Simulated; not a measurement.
# CrBr2: parallel and opposed starts, part 2 of 2

Does CrBr2 prefer parallel or opposed moments?

Plane-wave spin-polarised DFT; first run at PBEsol with U = 2.1 eV on Cr d; each input names its own settings.

So far, largest site moment (μB): step 2 (run 1 (ferro ++)) 3.58; step 3 (run 2 (antiferro q=(0,0,1/2) +−+−)) 3.55.

### Step 4. Start 3: antiferro +−

Level of this step: PBEsol with U = 2.1 eV on Cr d; plane-wave spin-polarised DFT, collinear, default PAW files, self-consistent single point.

A self-consistent run from these starting moments shows which magnetic state they lead to.

The shells start from the occupation matrices of the lowest run so far, in the hope that the orders share one orbital state.

Contents of input.yaml:

```yaml
crystal:
  lattice:
    - [6.741987, 0.0, 0.0]
    - [0.0, 6.741987, 0.0]
    - [0.0, 0.0, 3.748061]
  atoms:
    - { symbol: Cr, position: [0.0, 0.0, 0.0], spin: 3.0 }
    - { symbol: Cr, position: [0.5, 0.5, 0.5], spin: -3.0 }
    - { symbol: Br, position: [0.318019, 0.318019, 0.0] }
    - { symbol: Br, position: [0.681981, 0.681981, 0.0] }
    - { symbol: Br, position: [0.181981, 0.818019, 0.5] }
    - { symbol: Br, position: [0.818019, 0.181981, 0.5] }
magnetization:
  spin_polarized: true
kpoints:
  mp_grid: { grid: [4, 4, 6] }
hamiltonian:
  xc: pbesol
  hubbard:
    occupation_matrices:
      a0_more:
        matrix:
          - [0.9822, 0.0, 0.0, 0.0, 0.0151]
          - [0.0, 0.6967, 0.2962, 0.0, 0.0]
          - [0.0, 0.2962, 0.6967, 0.0, 0.0]
          - [0.0, 0.0, 0.0, 0.9935, 0.0]
          - [0.0151, 0.0, 0.0, 0.0, 0.9655]
      a0_less:
        matrix:
          - [0.0517, 0.0, 0.0, 0.0, -0.0142]
          - [0.0, 0.1098, -0.0714, 0.0, 0.0]
          - [0.0, -0.0714, 0.1098, 0.0, 0.0]
          - [0.0, 0.0, 0.0, 0.034, 0.0]
          - [-0.0142, 0.0, 0.0, 0.0, 0.0608]
      a1_more:
        matrix:
          - [0.9822, 0.0, 0.0, 0.0, -0.0151]
          - [0.0, 0.6967, -0.2962, 0.0, 0.0]
          - [0.0, -0.2962, 0.6967, 0.0, 0.0]
          - [0.0, 0.0, 0.0, 0.9935, 0.0]
          - [-0.0151, 0.0, 0.0, 0.0, 0.9655]
      a1_less:
        matrix:
          - [0.0517, 0.0, 0.0, 0.0, 0.0142]
          - [0.0, 0.1098, 0.0714, 0.0, 0.0]
          - [0.0, 0.0714, 0.1098, 0.0, 0.0]
          - [0.0, 0.0, 0.0, 0.034, 0.0]
          - [0.0142, 0.0, 0.0, 0.0, 0.0608]
    sites:
      - { site: 0, l: d, u_eff: 2.1, starting_ns: [{ spin: up, occupation_matrix: a0_more }, { spin: down, occupation_matrix: a0_less }] }
      - { site: 1, l: d, u_eff: 2.1, starting_ns: [{ spin: up, occupation_matrix: a1_less }, { spin: down, occupation_matrix: a1_more }] }
    projectors: ortho-atomic
scf:
  occupations: { method: fermi_dirac, width: 0.05 }
  lower_state_search: "off"
checkpoint:
  write: ground.run
  compress: false
  write_wavefunctions: false
  write_every: 100000
```

Run with:

```console
> dft run input.yaml --threads 4 --pin off --max-ram 8192MiB --backend cpu --events-out ev --progress --plain --runs-dir out
```

Numbers of over 12 decimals in the logs are rounded to 6 here.

What it wrote:

```text
[...]
Crystal: 6 atoms, lattice volume = 170.366 Å³
Basis set: ecut = 420 eV, 3333 PW (Γ)
Bands: 38, of which v1, the nominal top of the filled ones, is band 28 counted from 1 (27 counted from 0)
Symmetry: 8 space group operations
[...]
k-points: 28 of 96
[...]
Starting moments: Σ|m| = 6 μB on 2 of 6 sites
[...]
Free energy (F): -17645.879789 eV
[...]
Internal energy: -17645.879788 eV  (E = F + TS)
E sigma→0 (E₀):  -17645.879788 eV
Entropy (-TS):   -0.000001 eV (-0.000 meV/atom)
Fermi energy:    4.721544 eV
[...]
--- Specified on-site occupations, and those of the state reported ---
  electrons in the specified blocks: 9.4014 specified, 9.3919 found
[...]
Occupation matrices written to <dir>
[key lines of the parts left out:]
SCF converged after 13 iterations
Magnetization: -0.0000 μB (28.0000 up, 28.0000 down)
```

Run time: 8.5 s. Hardware: 4 threads of Arm Neoverse V1, shared host; peak memory 0.73 GiB.

Site moment by atom:

```tsv
atom	site moment (μB)
Cr1	3.54
Cr2	-3.54
Br3	0.06
Br4	0.06
Br5	-0.06
Br6	-0.06
```

The run ends antiferromagnetic, with moments up to 3.54 μB, 16.0 meV an atom above the first run in free energy.

### Step 5. Start 4: antiferro q=(0,1/2,0) +−+−

A self-consistent run from these starting moments shows which magnetic state they lead to.

To compare like with like, the orbital state of the lowest run so far is carried over.

The cell is doubled to 12 atoms to hold this order.

input.yaml: that of step 4 with these lines changed.

```diff
@@ -3,3 +3,3 @@
     - [6.741987, 0.0, 0.0]
-    - [0.0, 6.741987, 0.0]
+    - [0.0, 13.483974, 0.0]
     - [0.0, 0.0, 3.748061]
@@ -7,7 +7,13 @@
     - { symbol: Cr, position: [0.0, 0.0, 0.0], spin: 3.0 }
-    - { symbol: Cr, position: [0.5, 0.5, 0.5], spin: -3.0 }
-    - { symbol: Br, position: [0.318019, 0.318019, 0.0] }
-    - { symbol: Br, position: [0.681981, 0.681981, 0.0] }
-    - { symbol: Br, position: [0.181981, 0.818019, 0.5] }
-    - { symbol: Br, position: [0.818019, 0.181981, 0.5] }
+    - { symbol: Cr, position: [0.0, 0.5, 0.0], spin: -3.0 }
+    - { symbol: Cr, position: [0.5, 0.25, 0.5], spin: 3.0 }
+    - { symbol: Cr, position: [0.5, 0.75, 0.5], spin: -3.0 }
+    - { symbol: Br, position: [0.318019, 0.1590095, 0.0] }
+    - { symbol: Br, position: [0.318019, 0.6590095, 0.0] }
+    - { symbol: Br, position: [0.681981, 0.3409905, 0.0] }
+    - { symbol: Br, position: [0.681981, 0.8409905, 0.0] }
+    - { symbol: Br, position: [0.181981, 0.4090095, 0.5] }
+    - { symbol: Br, position: [0.181981, 0.9090095, 0.5] }
+    - { symbol: Br, position: [0.818019, 0.0909905, 0.5] }
+    - { symbol: Br, position: [0.818019, 0.5909905, 0.5] }
 magnetization:
@@ -15,3 +21,3 @@
 kpoints:
-  mp_grid: { grid: [4, 4, 6] }
+  mp_grid: { grid: [4, 2, 6] }
 hamiltonian:
@@ -50,3 +56,5 @@
       - { site: 0, l: d, u_eff: 2.1, starting_ns: [{ spin: up, occupation_matrix: a0_more }, { spin: down, occupation_matrix: a0_less }] }
-      - { site: 1, l: d, u_eff: 2.1, starting_ns: [{ spin: up, occupation_matrix: a1_less }, { spin: down, occupation_matrix: a1_more }] }
+      - { site: 1, l: d, u_eff: 2.1, starting_ns: [{ spin: up, occupation_matrix: a0_less }, { spin: down, occupation_matrix: a0_more }] }
+      - { site: 2, l: d, u_eff: 2.1, starting_ns: [{ spin: up, occupation_matrix: a1_more }, { spin: down, occupation_matrix: a1_less }] }
+      - { site: 3, l: d, u_eff: 2.1, starting_ns: [{ spin: up, occupation_matrix: a1_less }, { spin: down, occupation_matrix: a1_more }] }
     projectors: ortho-atomic
```

What it wrote:

```text
[...]
Crystal: 12 atoms, lattice volume = 340.732 Å³
Basis set: ecut = 420 eV, 6675 PW (Γ)
Bands: 75, of which v1, the nominal top of the filled ones, is band 56 counted from 1 (55 counted from 0)
Symmetry: 4 space group operations
[...]
k-points: 24 of 48 (time reversal used)
[...]
Starting moments: Σ|m| = 12 μB on 4 of 12 sites
[...]
Free energy (F): -35291.857467 eV
[...]
Internal energy: -35291.857464 eV  (E = F + TS)
E sigma→0 (E₀):  -35291.857465 eV
Entropy (-TS):   -0.000002 eV (-0.000 meV/atom)
Fermi energy:    4.786389 eV
[...]
--- Specified on-site occupations, and those of the state reported ---
  electrons in the specified blocks: 18.8028 specified, 18.7949 found
[...]
Occupation matrices written to <dir>
[key lines of the parts left out:]
SCF converged after 12 iterations
Magnetization: 0.0000 μB (56.0000 up, 56.0000 down)
```

Elapsed: 21 s, on 4 threads; peak memory 1.4 GiB.

The run ends antiferromagnetic, with moments up to 3.56 μB, 7.84 meV an atom above the first run in free energy.

### Step 6. Energies of the orders

Lowest of the starts tried; no proof of the ground state. Ranking, by row:

```tsv
typed order	final state	order kept	energy over the lowest (meV an atom)	energy (meV a magnetic atom)	largest moment (μB)	net moment (μB a cell)	atoms
ferro ++	ferromagnetic	yes	0	0	3.584	8	6
antiferro q=(0,1/2,0) +-+-	antiferromagnetic	yes	7.839	23.52	3.562	0	12
antiferro q=(0,0,1/2) +-+-	antiferromagnetic	yes	8.656	25.97	3.549	0	12
antiferro +-	antiferromagnetic	yes	16	47.99	3.538	0	6
```

### Step 7. Check by the couplings

Couplings from a run on the lowest state (constrained moments), the nearest shells, then any above a tenth of the largest J:

```tsv
pair	distance (Å)	mean J (meV)	range within the shell (meV)
Cr–Cr	3.75	1.16	0
Cr–Cr	5.12	2.73	0
Cr–Cr	6.74	-0.0390	0
Cr–Cr	7.37	0.0687	0
Cr–Cr	7.50	-0.222	0
Cr–Cr	7.71	0.0583	0
Cr–Cr	9.53	0.174	0.17
Cr–Cr	10.08	0.00311	0
```

With E = −Σ J e·e over ordered pairs, summed pair by pair out to 10.82 Å, the orders cost (meV a magnetic atom):

```tsv
typed order	self-consistent	from the couplings
ferro ++	0.0	0.0
antiferro q=(0,1/2,0) +-+-	23.5	23.8
antiferro q=(0,0,1/2) +-+-	26.0	27.7
antiferro +-	48.0	44.9
```

### Step 8. Results

| Quantity | Value |
| --- | --- |
| lowest state found | ferromagnetic (typed ferro ++) |
| largest site moment in that state | 3.58 μB |
| net moment a cell in that state | 8 μB |
| next state | antiferromagnetic, 23.5 meV a magnetic atom higher |

In words: Of the runs that finished, the ferromagnetic state from the start «ferro ++» lies lowest, with moments up to 3.58 μB, 24 meV a magnetic atom below the next, an antiferromagnetic state. The moments on Cr change by no more than 2 % between the orders, so they keep their size. The couplings rank the orders as the self-consistent runs do; the largest miss is 3.05 meV, on an order at 48.0 meV.

Caveats: Only 4 distinct end states were reached, which is no proof of the ground state: further patterns and wavevectors are not in the ranking. The cell is a computed entry of a database, at its computed volume; whether it is the phase that this substance takes at low temperature was not checked, so the results belong to this structure alone.

[Logs and program files are shortened in this print: banners, set-up blocks, solver, clock and traceback lines can be left out without a mark of their own.]

[Logs are printed without paths, hosts, clocks, repeated set-up lines and the standing remarks that a program may print on its own settings, such as how far it seeks lower states.]

[Hosts, paths, dates, database ids (printed as entryN), source tags and the programs' standing remarks are cut or masked in the printed files.]

[Where a cell is said to come from a database of computed structures, the database is the Materials Project.]
